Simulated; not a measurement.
# Preparing Cs2SiF6 (Fm-3m) as a host crystal, part 2 of 2

Aim: the runs on the perfect crystal Cs2SiF6 (Fm-3m) that a defect calculation needs first.

Plane-wave PAW DFT, PBEsol; single point of the host's primitive cell on a dense mesh (the session's first sound run).

So far: Set-up; Primitive cell on a dense mesh; Self-consistent run; Defect free supercell relaxed from its symmetric sites.

### Step 5. Defect free supercell relaxed from displaced atoms

This step: plane-wave PAW DFT, PBEsol; relaxation of the defect-free supercell from random displacements, a test of the host's stability.

pristine.rattled/input.yaml reads:

```yaml
crystal:
  lattice:
    - [8.8452540031, 0.0, 0.0]
    - [0.0, 8.8452540031, 0.0]
    - [0.0, 0.0, 8.8452540031]
  atoms:
    - { symbol: Cs, position: [0.25, 0.25, 0.75] }
    - { symbol: Cs, position: [0.25, 0.75, 0.25] }
    - { symbol: Cs, position: [0.75, 0.25, 0.25] }
    - { symbol: Cs, position: [0.75, 0.75, 0.75] }
    - { symbol: Cs, position: [0.25, 0.25, 0.25] }
    - { symbol: Cs, position: [0.25, 0.75, 0.75] }
    - { symbol: Cs, position: [0.75, 0.25, 0.75] }
    - { symbol: Cs, position: [0.75, 0.75, 0.25] }
    - { symbol: Si, position: [0.0, 0.0, 0.0] }
    - { symbol: Si, position: [0.0, 0.5, 0.5] }
    - { symbol: Si, position: [0.5, 0.0, 0.5] }
    - { symbol: Si, position: [0.5, 0.5, 0.0] }
    - { symbol: F, position: [0.0, 0.3069211285, 0.5] }
    - { symbol: F, position: [0.0, 0.8069211285, 0.0] }
    - { symbol: F, position: [0.5, 0.3069211285, 0.0] }
    - { symbol: F, position: [0.5, 0.8069211285, 0.5] }
    - { symbol: F, position: [0.0, 0.0, 0.1930788715] }
    - { symbol: F, position: [0.0, 0.5, 0.6930788715] }
    - { symbol: F, position: [0.5, 0.0, 0.6930788715] }
    - { symbol: F, position: [0.5, 0.5, 0.1930788715] }
    - { symbol: F, position: [0.0, 0.0, 0.8069211285] }
    - { symbol: F, position: [0.0, 0.5, 0.3069211285] }
    - { symbol: F, position: [0.5, 0.0, 0.3069211285] }
    - { symbol: F, position: [0.5, 0.5, 0.8069211285] }
    - { symbol: F, position: [0.0, 0.1930788715, 0.0] }
    - { symbol: F, position: [0.0, 0.6930788715, 0.5] }
    - { symbol: F, position: [0.5, 0.1930788715, 0.5] }
    - { symbol: F, position: [0.5, 0.6930788715, 0.0] }
    - { symbol: F, position: [0.3069211285, 0.0, 0.5] }
    - { symbol: F, position: [0.3069211285, 0.5, 0.0] }
    - { symbol: F, position: [0.8069211285, 0.0, 0.0] }
    - { symbol: F, position: [0.8069211285, 0.5, 0.5] }
    - { symbol: F, position: [0.1930788715, 0.0, 0.0] }
    - { symbol: F, position: [0.1930788715, 0.5, 0.5] }
    - { symbol: F, position: [0.6930788715, 0.0, 0.5] }
    - { symbol: F, position: [0.6930788715, 0.5, 0.0] }
basis:
  ecutwfc: 420
  xc_grid: 2
hamiltonian:
  xc: pbesol
kpoints:
  mp_grid: { grid: [1, 1, 1], shift: [0.25, 0.25, 0.25] }
scf:
  occupations: { method: fermi_dirac, width: 0.01 }
  max_iter: 80
output:
  forces: true
relax:
  f_tol: 0.01
  max_steps: 120
  random_displacement: { amplitude: 0.08, seed: 3991 }
checkpoint:
  write: "../pristine.rattled.run"
  compress: false
  write_wavefunctions: false
  write_every: 100000
```

Run with:

```console
$ dft run input.yaml --threads 4 --pin off --max-ram 13189MiB --backend cpu --events-out ev --progress --plain --runs-dir out
```

Numbers of over 12 decimals in the logs are rounded to 6 here.

What it wrote:

```text
[...]
Crystal: 36 atoms, lattice volume = 692.040 Å³
Basis set: ecut = 420 eV, 13517 PW (Γ), exchange–correlation on 120×120×120 points (8 copies of the dense FFT grid, shifted against one another)
Bands: 164, of which v1, the nominal top of the filled ones, is band 128 counted from 1 (127 counted from 0)
Symmetry: 1 space group operations
k-points: 1
[...]
SCF iter   1: F=—  HF=-66430.324460 eV  |F-HF|=—  |Δ(HF+E_count)|=         —  Δρ=1.06e-2  dr2=4.73e-1  ethr=1.77e-3  ⟨swp⟩=7.0  Hψ=775  notcnv=0  defer=15
[...]
SCF iter   7: F=-66430.179126 eV  HF=-66430.179126 eV  |F-HF|=2.99e-7  |Δ(HF+E_count)|=   1.17e-6  Δρ=1.18e-5  dr2=6.12e-7  ethr=9.77e-10  ⟨swp⟩=4.0  Hψ=477  notcnv=0
SCF 1 converged in 7 iterations: F = -66430.179126 eV  dr2 = 6.12e-7
[...]
relax step   1: F+E_penalty+E_count = -66430.17912586 eV  Δ(F+E_penalty+E_count) = +0.000e0 eV  max|allowed force component| = 4.196e0 eV/Å  Δτ_max = 0.0000 Å  (7 SCF iters, dr2 threshold 2.50e-6 eV, accepted)
[... the SCF cycles and remarks between the steps are left out from here to the last step ...]
relax step   2: F+E_penalty+E_count = -66430.91241953 eV  Δ(F+E_penalty+E_count) = -7.333e-1 eV  max|allowed force component| = 2.710e0 eV/Å  Δτ_max = 0.1949 Å  (7 SCF iters, dr2 threshold 1.00e-4 eV, accepted)
relax step   3: F+E_penalty+E_count = -66431.41639198 eV  Δ(F+E_penalty+E_count) = -5.040e-1 eV  max|allowed force component| = 5.412e-2 eV/Å  Δτ_max = 0.1209 Å  (6 SCF iters, dr2 threshold 1.00e-4 eV, accepted)
relax step   4: F+E_penalty+E_count = -66431.41640855 eV  Δ(F+E_penalty+E_count) = -1.656e-5 eV  max|allowed force component| = 5.397e-2 eV/Å  Δτ_max = 0.0000 Å  (5 SCF iters, accepted)
relax step   5: F+E_penalty+E_count = -66431.41729792 eV  Δ(F+E_penalty+E_count) = -8.894e-4 eV  max|allowed force component| = 2.060e-2 eV/Å  Δτ_max = 0.0110 Å  (6 SCF iters, dr2 threshold 1.82e-7 eV, accepted)
SCF iter   1: F=—  HF=-66431.414283 eV  |F-HF|=—  |Δ(HF+E_count)|=         —  Δρ=5.38e-4  dr2=5.81e-4  ethr=2.77e-6  ⟨swp⟩=5.0  Hψ=345  notcnv=0  defer=32
[...]
SCF iter   6: F=-66431.417536 eV  HF=-66431.417536 eV  |F-HF|=1.58e-8  |Δ(HF+E_count)|=   2.68e-8  Δρ=2.58e-6  dr2=2.78e-8  ethr=3.91e-11  ⟨swp⟩=4.0  Hψ=508  notcnv=0
SCF 6 converged in 6 iterations: F = -66431.417536 eV  dr2 = 2.78e-8
relax step   6: F+E_penalty+E_count = -66431.41753582 eV  Δ(F+E_penalty+E_count) = -2.379e-4 eV  max|allowed force component| = 1.330e-3 eV/Å  Δτ_max = 0.0068 Å  (6 SCF iters, accepted)
SCF converged after 6 iterations
Free energy (F): -66431.417536 eV
[...]
Internal energy: -66431.417536 eV  (E = F + TS)
E sigma→0 (E₀):  -66431.417536 eV
Fermi energy:    4.786192 eV
[...]
--- Forces (eV/Å), atoms counted from 1 ---
  atom   1  Cs    -0.00070462     0.00040985    -0.00012130
  atom   2  Cs    -0.00024287    -0.00023033    -0.00009917
  atom   3  Cs    -0.00026406     0.00041477    -0.00042612
  atom   4  Cs    -0.00026942     0.00052795     0.00025686
  atom   5  Cs     0.00037198    -0.00046265    -0.00013146
  atom   6  Cs    -0.00006953    -0.00014327     0.00053630
  atom   7  Cs     0.00058751    -0.00013791     0.00008842
  atom   8  Cs     0.00052038    -0.00038122     0.00039973
  atom   9  Si     0.00133078     0.00036702    -0.00071860
  atom  10  Si     0.00070870    -0.00108072    -0.00034295
  atom  11  Si    -0.00131967     0.00029726    -0.00053773
  atom  12  Si    -0.00080823     0.00034409     0.00117250
  atom  13  F      0.00012971     0.00036596     0.00004208
  atom  14  F      0.00008893    -0.00014974    -0.00000651
  atom  15  F      0.00037098    -0.00017425    -0.00009234
  atom  16  F      0.00058717    -0.00026815    -0.00012964
  atom  17  F     -0.00035295    -0.00009986    -0.00008965
  atom  18  F     -0.00045466     0.00077063     0.00030567
  atom  19  F      0.00028022    -0.00017615     0.00015177
  atom  20  F     -0.00044518    -0.00015555    -0.00010979
  atom  21  F     -0.00033469    -0.00011707    -0.00006431
  atom  22  F      0.00020867     0.00025136     0.00009960
  atom  23  F      0.00023122     0.00009633     0.00000631
  atom  24  F      0.00065608    -0.00032184    -0.00014606
  atom  25  F     -0.00066320    -0.00016945    -0.00004399
  atom  26  F     -0.00021278     0.00049266    -0.00009635
  atom  27  F     -0.00001230    -0.00018915     0.00039516
  atom  28  F      0.00026971    -0.00021494    -0.00012499
  atom  29  F      0.00040412    -0.00048719    -0.00025041
  atom  30  F      0.00010345    -0.00039268    -0.00066617
  atom  31  F     -0.00045333    -0.00032432    -0.00009162
  atom  32  F     -0.00033777     0.00023891     0.00018581
  atom  33  F     -0.00048705     0.00032507    -0.00013305
  atom  34  F     -0.00014137     0.00064456     0.00060620
  atom  35  F      0.00052272     0.00014579    -0.00028336
  atom  36  F      0.00024523    -0.00004547     0.00051919
  max |Σ_I F_I| component: 6.00e-5 eV/Å
--- Relaxed structure (6 steps of the walk, 6 accepted, 0 SCFs on fresh bases) ---
  F+E_penalty+E_count = -66431.41753582 eV   max|allowed force component| = 1.330e-3 eV/Å
  atoms:
    - { symbol: Cs, position: [0.249424, 0.250430, 0.749401] }
    - { symbol: Cs, position: [0.249396, 0.750476, 0.249396] }
    - { symbol: Cs, position: [0.749388, 0.250429, 0.249377] }
    - { symbol: Cs, position: [0.749429, 0.750423, 0.749338] }
    - { symbol: Cs, position: [0.249082, 0.250192, 0.249061] }
    - { symbol: Cs, position: [0.249046, 0.750143, 0.749017] }
    - { symbol: Cs, position: [0.749052, 0.250144, 0.749074] }
    - { symbol: Cs, position: [0.749034, 0.750170, 0.249032] }
    - { symbol: Si, position: [-0.000743, 0.000297, -0.000742] }
    - { symbol: Si, position: [-0.000783, 0.500228, 0.499178] }
    - { symbol: Si, position: [0.499221, 0.000317, 0.499252] }
    - { symbol: Si, position: [0.499228, 0.500362, -0.000818] }
    - { symbol: F, position: [-0.000827, 0.307146, 0.499151] }
    - { symbol: F, position: [-0.000828, 0.807218, -0.000743] }
    - { symbol: F, position: [0.499193, 0.307281, -0.000807] }
    - { symbol: F, position: [0.499133, 0.807238, 0.499293] }
    - { symbol: F, position: [-0.000745, 0.000288, 0.192338] }
    - { symbol: F, position: [-0.000707, 0.500174, 0.692258] }
    - { symbol: F, position: [0.499214, 0.000348, 0.692330] }
    - { symbol: F, position: [0.499374, 0.500354, 0.192266] }
    - { symbol: F, position: [-0.000732, 0.000311, 0.806176] }
    - { symbol: F, position: [-0.000853, 0.500275, 0.306099] }
    - { symbol: F, position: [0.499220, 0.000284, 0.306171] }
    - { symbol: F, position: [0.499084, 0.500371, 0.806104] }
    - { symbol: F, position: [-0.000652, 0.193378, -0.000747] }
    - { symbol: F, position: [-0.000738, 0.693307, 0.499217] }
    - { symbol: F, position: [0.499299, 0.193398, 0.499198] }
    - { symbol: F, position: [0.499254, 0.693443, -0.000820] }
    - { symbol: F, position: [0.306137, 0.000417, 0.499266] }
    - { symbol: F, position: [0.306148, 0.500408, -0.000655] }
    - { symbol: F, position: [0.806179, 0.000397, -0.000738] }
    - { symbol: F, position: [0.806138, 0.500284, 0.499257] }
    - { symbol: F, position: [0.192341, 0.000196, -0.000749] }
    - { symbol: F, position: [0.192299, 0.500167, 0.499088] }
    - { symbol: F, position: [0.692297, 0.000222, 0.499245] }
    - { symbol: F, position: [0.692307, 0.500316, -0.000973] }
```

The job ended after 19 s (4 threads of Arm Neoverse V2, shared host; peak memory 0.91 GiB).

Step by step:

```tsv
step	energy less that of the first step (eV)	largest force component (eV/Å)
1	0.0000	4.1962
2	-0.7333	2.7096
3	-1.2373	0.0541
4	-1.2373	0.0540
5	-1.2382	0.0206
6	-1.2384	0.0013
```

The relaxation ends 34 meV an atom lower than the displaced start, with a largest force component of 0.0013 eV/Å.

### Step 6. Summary of results

```
supercell relaxed in its symmetry less the displaced and relaxed one : 0.000 eV
energy an atom at one point at (¼, ¼, ¼) less that on the dense mesh : 0.000 eV
```

In words: Step 5: The energy fell by 1.238 eV from the randomly displaced start; the atoms end within 0.005 Å of the sites as typed, once the mean shift is taken out. The displaced cell ends within 0.01 eV of the symmetric one relaxed in its symmetry, so no lower structure shows in this supercell. All at zero temperature.

[Logs are printed without paths, hosts, clocks, repeated set-up lines and the standing remarks that a program may print on its own settings, such as how far it seeks lower states.]

[Hosts, paths, dates, database ids (printed as entryN), source tags and the programs' standing remarks are cut or masked in the printed files.]

[Runs of the host that timed out are not shown.]

[For some hosts the program warned that the k-mesh of the response run may be too coarse for force constants and the static dielectric constant; such warnings are not always shown.]
